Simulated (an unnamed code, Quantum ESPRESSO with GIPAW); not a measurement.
# MgF2: from the crystal structure to its NMR spectrum

What would the 19F NMR spectrum of MgF2 look like, and which site gives which line?

Method: DFT, PBEsol, plane-wave PAW (pslibrary 1.0.0 recipes), scalar-relativistic, GIPAW; a patched development version of the program, in Quantum ESPRESSO with GIPAW 8.0dev (patched build).

## (1) The structure

It takes space group Pa-3 (No. 205, cubic). Conventional cell: a = 4.761 Å, b = 4.761 Å, c = 4.761 Å, α = 90.00°, β = 90.00°, γ = 90.00°. Nearest to Mg lie 6 F at 1.95 Å. F has 3 Mg at 1.95 Å nearest. Farther neighbours and most contacts between anions are not listed.

The cell is an entry of the Crystallography Open Database; it need not be the form that is stable at ambient conditions.

A relaxation of the atoms beforehand (Quantum ESPRESSO with GIPAW) moved none by more than 0.003 Å.

## (2) Self-consistent run

GIPAW is a response on top of the ground state, so the wavefunctions come first. Their errors pass straight into the induced current, hence the tight threshold. No empty states are asked for: the response is solved without them. The mesh has a spacing of 0.44 Å⁻¹ at most. The PAW files were made with ld1.x from the pslibrary 1.0.0 recipes, with GIPAW reconstruction switched on (the recipe of F slightly mended, as the packaged one fails to give a sound file).

Contents of scf.in:

```
&control
  calculation = 'scf'
  prefix = 'x'
  outdir = './tmp/'
  pseudo_dir = './'
/
&system
  ibrav = 0
  nat = 12
  ntyp = 2
  ecutwfc = 65
  ecutrho = 390
  nbnd = 48
/
&electrons
  conv_thr = 1.0d-10
  mixing_beta = 0.7
  electron_maxstep = 100
/
ATOMIC_SPECIES
  Mg 24.305 Mg.pbesol-spnl-kjpaw_psl.1.0.0-gipaw.UPF
  F 18.998 F.pbesol-n-kjpaw_psl.1.0.0-gipaw.UPF
CELL_PARAMETERS angstrom
  4.76150000 0.00000000 0.00000000
  0.00000000 4.76150000 0.00000000
  0.00000000 0.00000000 4.76150000
ATOMIC_POSITIONS crystal
  Mg 0.00000000 0.50000000 0.50000000
  Mg 0.50000000 0.50000000 0.00000000
  Mg 0.50000000 0.00000000 0.50000000
  Mg 0.00000000 0.00000000 0.00000000
  F 0.34510000 0.15490000 0.84510000
  F 0.15490000 0.84510000 0.34510000
  F 0.84510000 0.34510000 0.15490000
  F 0.65490000 0.65490000 0.65490000
  F 0.65490000 0.84510000 0.15490000
  F 0.84510000 0.15490000 0.65490000
  F 0.15490000 0.65490000 0.84510000
  F 0.34510000 0.34510000 0.34510000
K_POINTS automatic
  3 3 3 1 1 1
```

On the command line:

```bash
> mpirun -np 4 pw.x -nk 4 -in scf.in > scf.out
```

The program printed:

```text
using ibrav=0 with symmetry is DISCOURAGED, use correct ibrav instead

     bravais-lattice index     =            0
     lattice parameter (alat)  =       8.9979  a.u.
     unit-cell volume          =     728.4973 (a.u.)^3
     number of atoms/cell      =           12
     number of atomic types    =            2
     number of electrons       =        96.00
     number of Kohn-Sham states=           48
     kinetic-energy cutoff     =      65.0000  Ry
     charge density cutoff     =     390.0000  Ry
     scf convergence threshold =      1.0E-10
     mixing beta               =       0.7000
     number of iterations used =            8  plain     mixing
     Exchange-correlation= SLA-PW-PSX-PSC
                           (   1   4  10   8   0   0   0)
[...]
Mg               10.00    24.30500     Mg( 1.00)
     F                 7.00    18.99800     F ( 1.00)

     24 Sym. Ops., with inversion, found (18 have fractional translation)
[...]
number of k points=     4
[...]
Dense  grid:    94533 G-vectors     FFT dimensions: (  60,  60,  60)

     Smooth grid:    51627 G-vectors     FFT dimensions: (  48,  48,  48)

     Check: negative core charge=   -0.000020

     Initial potential from superposition of free atoms

     starting charge      95.9964, renormalised to      96.0000
     Starting wfcs are   52 randomized atomic wfcs

     Self-consistent Calculation

     iteration #  1     ecut=    65.00 Ry     beta= 0.70
     Davidson diagonalization with overlap
     ethr =  1.00E-02,  avg # of iterations =  2.0

     total energy              =   -1033.43529276 Ry
     estimated scf accuracy    <       1.19425843 Ry

     iteration #  2     ecut=    65.00 Ry     beta= 0.70
     Davidson diagonalization with overlap
     ethr =  1.24E-03,  avg # of iterations =  4.0

     total energy              =   -1033.83475515 Ry
     estimated scf accuracy    <       0.79293301 Ry

     iteration #  3     ecut=    65.00 Ry     beta= 0.70
     Davidson diagonalization with overlap
     ethr =  8.26E-04,  avg # of iterations =  2.0

     total energy              =   -1033.98048417 Ry
     estimated scf accuracy    <       0.00480563 Ry

[...]
total energy              =   -1033.98431528 Ry
[...]
iteration # 10     ecut=    65.00 Ry     beta= 0.70
     Davidson diagonalization with overlap
     ethr =  1.83E-13,  avg # of iterations =  7.2

     total energy              =   -1033.98431529 Ry
     estimated scf accuracy    <          3.6E-10 Ry

     iteration # 11     ecut=    65.00 Ry     beta= 0.70
     Davidson diagonalization with overlap
     ethr =  1.83E-13,  avg # of iterations =  2.5

     End of self-consistent calculation
     [one-electron energies left out]

!    total energy              =   -1033.98431529 Ry
     total all-electron energy =     -3194.545917 Ry
     estimated scf accuracy    <          1.9E-11 Ry

     The total energy is the sum of the following terms:
     one-electron contribution =    -472.13534645 Ry
     hartree contribution      =     279.52039599 Ry
     xc contribution           =    -146.26679522 Ry
     ewald contribution        =    -551.95515657 Ry
     one-center paw contrib.   =    -143.14741303 Ry

     convergence has been achieved in  11 iterations
[...]
JOB DONE.
```

It took 13 s on 4 MPI ranks of Arm Neoverse V1, shared host; peak memory 0.51 GiB.

It converged in 11 cycles to an estimated accuracy of 2e-11 Ry, on 4 irreducible k-points.

## (3) Shieldings

A uniform field breaks periodicity, so gipaw.x applies it as a wave of small q and takes the limit. It solves for the first-order states, builds the induced current and gets the field at each nucleus by Biot–Savart; the PAW spheres add what the smooth waves miss near the nuclei. pawproj makes the reconstruction use the PAW data sets' own projectors.

Contents of nmr.in:

```
&inputgipaw
  job = 'nmr'
  prefix = 'x'
  tmp_dir = './tmp/'
  restart_mode = 'from_scratch'
  verbosity = 'low'
  q_gipaw = 0.01
  spline_ps = .true.
  conv_threshold = 1.0d-11
  use_nmr_macroscopic_shape = .false.
  pawproj(1) = .true.
  pawproj(2) = .true.
/
```

On the command line:

```bash
> mpirun -np 4 gipaw.x -in nmr.in > nmr.out
```

The program printed:

```text
[banner, memory and clock lines left out]
[a note of our patched build left out]

     Parallelizing q-star over 1 images

     IMPORTANT: XC functional enforced from input :
     Exchange-correlation= PBESOL
                           (   1   4  10   8   0   0   0)
     Any further DFT definition will be discarded
     Please, verify this is what you really want

     Check: negative core charge=   -0.000020
[...]
alpha_pv=    140.3682 eV

     spline_ps is .false., expect some extrapolation errors

     q-space interpolation up to    78.00 Rydberg

     GIPAW job: nmr
     NMR macroscopic correction: no
[...]
Computing the magnetic susceptibility     isolve=0    ethr=  0.1000E-10
     Starting from scratch
     k-point #    1 of     4      pool #  1    cpu time:       0.6
[...]
End of magnetic susceptibility calculation

     f-sum rule (1st term):
           -70.4642          0.0000          0.0000
             0.0000        -70.4642          0.0000
             0.0000          0.0000        -70.4642

     f-sum rule (2nd term):
            -3.4447          0.0000          0.0000
             0.0000         -3.4447          0.0000
             0.0000          0.0000         -3.4447

     f-sum rule (should be   -73.9056):
           -73.9090          0.0000          0.0000
             0.0000        -73.9090          0.0000
             0.0000          0.0000        -73.9090

[... susceptibilities left out ...]
     Contributions to the NMR chemical shifts: -------------------------------

     Macroscopic shape contribution in ppm:                    0.00
             0.0000          0.0000          0.0000
             0.0000          0.0000          0.0000
             0.0000          0.0000          0.0000

     Core contribution in ppm:

     Atom  1  Mg  pos: (  0.000000  0.500000  0.500000)  core sigma:         412.20
     Atom  2  Mg  pos: (  0.500000  0.500000  0.000000)  core sigma:         412.20
     Atom  3  Mg  pos: (  0.500000  0.000000  0.500000)  core sigma:         412.20
     Atom  4  Mg  pos: (  0.000000  0.000000  0.000000)  core sigma:         412.20
     Atom  5  F   pos: (  0.345100  0.154900  0.845100)  core sigma:         305.83
     Atom  6  F   pos: (  0.154900  0.845100  0.345100)  core sigma:         305.83
     Atom  7  F   pos: (  0.845100  0.345100  0.154900)  core sigma:         305.83
     Atom  8  F   pos: (  0.654900  0.654900  0.654900)  core sigma:         305.83
     Atom  9  F   pos: (  0.654900  0.845100  0.154900)  core sigma:         305.83
     Atom 10  F   pos: (  0.845100  0.154900  0.654900)  core sigma:         305.83
     Atom 11  F   pos: (  0.154900  0.654900  0.845100)  core sigma:         305.83
     Atom 12  F   pos: (  0.345100  0.345100  0.345100)  core sigma:         305.83

     Bare contribution in ppm:

     Atom  1  Mg  pos: (  0.000000  0.500000  0.500000)  bare sigma:          92.75
[...]
Atom  2  Mg  pos: (  0.500000  0.500000  0.000000)  bare sigma:          92.75
[...]
Atom  3  Mg  pos: (  0.500000  0.000000  0.500000)  bare sigma:          92.75
[...]
Atom  4  Mg  pos: (  0.000000  0.000000  0.000000)  bare sigma:          92.75
[...]
Atom  5  F   pos: (  0.345100  0.154900  0.845100)  bare sigma:          93.21
[...]
Atom  6  F   pos: (  0.154900  0.845100  0.345100)  bare sigma:          93.21
[...]
Atom  7  F   pos: (  0.845100  0.345100  0.154900)  bare sigma:          93.21
[...]
Atom  8  F   pos: (  0.654900  0.654900  0.654900)  bare sigma:          93.21
[...]
Atom  9  F   pos: (  0.654900  0.845100  0.154900)  bare sigma:          93.21
[...]
Atom 10  F   pos: (  0.845100  0.154900  0.654900)  bare sigma:          93.21
[...]
Atom 11  F   pos: (  0.154900  0.654900  0.845100)  bare sigma:          93.21
[...]
Atom 12  F   pos: (  0.345100  0.345100  0.345100)  bare sigma:          93.21
[...]
Diamagnetic contribution in ppm:

     Atom  1  Mg  pos: (  0.000000  0.500000  0.500000)  dia sigma:         168.82
[...]
Atom  2  Mg  pos: (  0.500000  0.500000  0.000000)  dia sigma:         168.82
[...]
Atom  3  Mg  pos: (  0.500000  0.000000  0.500000)  dia sigma:         168.82
[...]
Atom  4  Mg  pos: (  0.000000  0.000000  0.000000)  dia sigma:         168.82
[...]
Atom  5  F   pos: (  0.345100  0.154900  0.845100)  dia sigma:          43.74
[...]
Atom  6  F   pos: (  0.154900  0.845100  0.345100)  dia sigma:          43.74
[...]
Atom  7  F   pos: (  0.845100  0.345100  0.154900)  dia sigma:          43.74
[...]
Atom  8  F   pos: (  0.654900  0.654900  0.654900)  dia sigma:          43.74
[...]
Atom  9  F   pos: (  0.654900  0.845100  0.154900)  dia sigma:          43.74
[...]
Atom 10  F   pos: (  0.845100  0.154900  0.654900)  dia sigma:          43.74
[...]
Atom 11  F   pos: (  0.154900  0.654900  0.845100)  dia sigma:          43.74
[...]
Atom 12  F   pos: (  0.345100  0.345100  0.345100)  dia sigma:          43.74
[...]
Paramagnetic contribution in ppm:

     Atom  1  Mg  pos: (  0.000000  0.500000  0.500000)  para sigma:         242.23
[...]
Atom  2  Mg  pos: (  0.500000  0.500000  0.000000)  para sigma:         242.23
[...]
Atom  3  Mg  pos: (  0.500000  0.000000  0.500000)  para sigma:         242.23
[...]
Atom  4  Mg  pos: (  0.000000  0.000000  0.000000)  para sigma:         242.23
[...]
Atom  5  F   pos: (  0.345100  0.154900  0.845100)  para sigma:         173.26
[...]
Atom  6  F   pos: (  0.154900  0.845100  0.345100)  para sigma:         173.26
[...]
Atom  7  F   pos: (  0.845100  0.345100  0.154900)  para sigma:         173.26
[...]
Atom  8  F   pos: (  0.654900  0.654900  0.654900)  para sigma:         173.26
[...]
Atom  9  F   pos: (  0.654900  0.845100  0.154900)  para sigma:         173.26
[...]
Atom 10  F   pos: (  0.845100  0.154900  0.654900)  para sigma:         173.26
[...]
Atom 11  F   pos: (  0.154900  0.654900  0.845100)  para sigma:         173.26
[...]
Atom 12  F   pos: (  0.345100  0.345100  0.345100)  para sigma:         173.26
[...]
Paramagnetic US occ-occ contribution in ppm:

     Atom  1  Mg  pos: (  0.000000  0.500000  0.500000)  para_oo sigma:          -2.11
[...]
Atom  2  Mg  pos: (  0.500000  0.500000  0.000000)  para_oo sigma:          -2.11
[...]
Atom  3  Mg  pos: (  0.500000  0.000000  0.500000)  para_oo sigma:          -2.11
[...]
Atom  4  Mg  pos: (  0.000000  0.000000  0.000000)  para_oo sigma:          -2.11
[...]
Atom  5  F   pos: (  0.345100  0.154900  0.845100)  para_oo sigma:          -3.01
[...]
Atom  6  F   pos: (  0.154900  0.845100  0.345100)  para_oo sigma:          -3.01
[...]
Atom  7  F   pos: (  0.845100  0.345100  0.154900)  para_oo sigma:          -3.01
[...]
Atom  8  F   pos: (  0.654900  0.654900  0.654900)  para_oo sigma:          -3.01
[...]
Atom  9  F   pos: (  0.654900  0.845100  0.154900)  para_oo sigma:          -3.01
[...]
Atom 10  F   pos: (  0.845100  0.154900  0.654900)  para_oo sigma:          -3.01
[...]
Atom 11  F   pos: (  0.154900  0.654900  0.845100)  para_oo sigma:          -3.01
[...]
Atom 12  F   pos: (  0.345100  0.345100  0.345100)  para_oo sigma:          -3.01
[...]
Paramagnetic US L_R Q_R contribution in ppm:

     Atom  1  Mg  pos: (  0.000000  0.500000  0.500000)  para_lq sigma:        -365.85
[...]
Atom  2  Mg  pos: (  0.500000  0.500000  0.000000)  para_lq sigma:        -365.85
[...]
Atom  3  Mg  pos: (  0.500000  0.000000  0.500000)  para_lq sigma:        -365.85
[...]
Atom  4  Mg  pos: (  0.000000  0.000000  0.000000)  para_lq sigma:        -365.85
[...]
Atom  5  F   pos: (  0.345100  0.154900  0.845100)  para_lq sigma:        -295.63
[...]
Atom  6  F   pos: (  0.154900  0.845100  0.345100)  para_lq sigma:        -295.63
[...]
Atom  7  F   pos: (  0.845100  0.345100  0.154900)  para_lq sigma:        -295.63
[...]
Atom  8  F   pos: (  0.654900  0.654900  0.654900)  para_lq sigma:        -295.63
[...]
Atom  9  F   pos: (  0.654900  0.845100  0.154900)  para_lq sigma:        -295.63
[...]
Atom 10  F   pos: (  0.845100  0.154900  0.654900)  para_lq sigma:        -295.63
[...]
Atom 11  F   pos: (  0.154900  0.654900  0.845100)  para_lq sigma:        -295.63
[...]
Atom 12  F   pos: (  0.345100  0.345100  0.345100)  para_lq sigma:        -295.63
[...]
Total NMR chemical shifts in ppm: ---------------------------------------
     (adopting the Simpson convention for anisotropy and asymmetry)-----------

     Atom  1  Mg  pos: (  0.000000  0.500000  0.500000)  Total sigma:         548.03
           548.0343          5.1248         -4.9244
             4.9244        548.0343          5.1248
            -5.1248          4.9244        548.0343

     Mg      1    anisotropy:    -15.07    eta:    0.0000
[...]
Atom  2  Mg  pos: (  0.500000  0.500000  0.000000)  Total sigma:         548.03
[... its tensor is left out ...]
     Atom  3  Mg  pos: (  0.500000  0.000000  0.500000)  Total sigma:         548.03
[... its tensor is left out ...]
     Atom  4  Mg  pos: (  0.000000  0.000000  0.000000)  Total sigma:         548.03
[... its tensor is left out ...]
     Atom  5  F   pos: (  0.345100  0.154900  0.845100)  Total sigma:         317.40
           317.3972          1.7193         -1.2211
             1.2211        317.3972          1.7193
            -1.7193          1.2211        317.3972

     F       5    anisotropy:     -4.41    eta:    0.0000
[...]
Atom  6  F   pos: (  0.154900  0.845100  0.345100)  Total sigma:         317.40
[... its tensor is left out ...]
     Atom  7  F   pos: (  0.845100  0.345100  0.154900)  Total sigma:         317.40
[... its tensor is left out ...]
     Atom  8  F   pos: (  0.654900  0.654900  0.654900)  Total sigma:         317.40
[... its tensor is left out ...]
     Atom  9  F   pos: (  0.654900  0.845100  0.154900)  Total sigma:         317.40
[... its tensor is left out ...]
     Atom 10  F   pos: (  0.845100  0.154900  0.654900)  Total sigma:         317.40
[... its tensor is left out ...]
     Atom 11  F   pos: (  0.154900  0.654900  0.845100)  Total sigma:         317.40
[... its tensor is left out ...]
     Atom 12  F   pos: (  0.345100  0.345100  0.345100)  Total sigma:         317.40
[... its tensor is left out ...]
```

Wall time 3.1 min (4 MPI ranks); peak memory 0.41 GiB.

The f-sum rule is met to 0.0034 of 73.9 (0.005 %). Converged shieldings require that this miss be small, but a small miss does not prove them.

From the symmetric part of each tensor, with principal values σ11 ≤ σ22 ≤ σ33: σ_iso is their mean, the span is σ33 − σ11 and the skew 3(σ_iso − σ22)/span. (gipaw.x prints an anisotropy in another convention.)

```
site  atom no.  atoms in cell  σ_iso (ppm)  span (ppm)   skew
  Mg         1              4        548.0        15.1  -1.00
   F         5              8        317.4         4.4  -1.00
```

The macroscopic shape term is switched off. For a spherical sample the valence susceptibility of this run would add about 10 ppm to every site, a rough estimate, since the susceptibility converges slowly and lacks part of the PAW terms. Differences within the crystal don't depend on it, but shieldings of different compounds can't be compared to better than a few ppm without it.

An axis of order three or more runs through Mg and F, so two principal values coincide and the skew is ±1. In this run the largest span is that of Mg (site symmetry -3), with principal values 538.0, 553.1 and 553.1 ppm.

How the isotropic values are made up (ppm). The core part is that of the free atom's core; bare is the current of the smooth valence states; the last two are what the PAW spheres add to the diamagnetic and the paramagnetic current:

```
site   core  bare  reconstruction, dia  reconstruction, para
  Mg  412.2  92.7                168.8                -125.7
   F  305.8  93.2                 43.7                -125.4
```

[end of part 1 of 2]

[Banner, clock, file and message-heading lines were taken out of the pw.x and gipaw.x logs.]

[Logs are printed without paths, hosts, clocks, repeated set-up lines and the standing remarks that a program may print on its own settings, such as how far it seeks lower states.]

[Hosts, paths, dates, database ids (printed as entryN), source tags and the programs' standing remarks are cut or masked in the printed files.]

[Where no reference line passes its bar on scatter, no shift is given, so a measured shift of this compound may stand uncompared.]
